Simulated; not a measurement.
# Calculated records

## Supercells of Pnnm (COD entry) AlH3, size series (48 atoms): plane waves and support functions

The cell holds 48 atoms: 12 Al and 36 H. Cell: a = 10.761 Å, b = 7.356 Å, c = 5.775 Å, α = 90.0°, β = 90.0°, γ = 90.0°. It derives from AlH3 (Pnnm, COD entry), repeated 2×1×1. Pnnm (COD entry) AlH3 (cell 5.381, 7.356, 5.775, 90, 90, 90), 2 x 1 x 1 conventional cells; ideal positions.

```yaml
method: Kohn-Sham DFT, LDA, PAW (set soft_2), plane waves (and 2 further levels or steps)
program: unnamed code
settings_of_one_run: cutoff 420 eV, 2×4×5 k-mesh, Fermi-Dirac occupations, smearing width 0.025 eV, threads 8, outputs asked (dos, eigenvalues, forces, populations, stress), repeats 1×1×1, PAW set soft 2
cost: 7 runs, 22 min in all on 8 threads of Arm Neoverse V2, shared host (the runs of this entry)
notes: In some support-function runs the search for missed states was left out or partial. The highest filled and lowest empty levels differ by 2.68 eV (on the run’s k-points); a semilocal functional tends to put such gaps too low.
free_energy_per_atom: -139.9007 eV/atom
density: 1.308 g/cm³
pressure: -1.935 GPa
r_m_s_force_component: 0.3432 eV/Å
spacing_of_highest_filled_and_lowest_empty_level: 2.685 eV
wall_time_of_the_7_dft_runs: 22 min
```

Repeating the cell at Γ samples more k-points: in plane waves the energy difference from the dense mesh goes from -42.3 meV/atom at 48 atoms to 1.02 at 288, and the force difference from 137 to 11 meV/Å; the gap goes from 3.05 to 2.82 eV. At 1152 atoms truncation (run in mixed precision) changes the energy by +0.0006 meV/atom and takes 3.4 times the time of the full density matrix.

[Logs are printed without paths, hosts, clocks, repeated set-up lines and the standing remarks that a program may print on its own settings, such as how far it seeks lower states.]

[Hosts, paths, dates, database ids (printed as entryN), source tags and the programs' standing remarks are cut or masked in the printed files.]
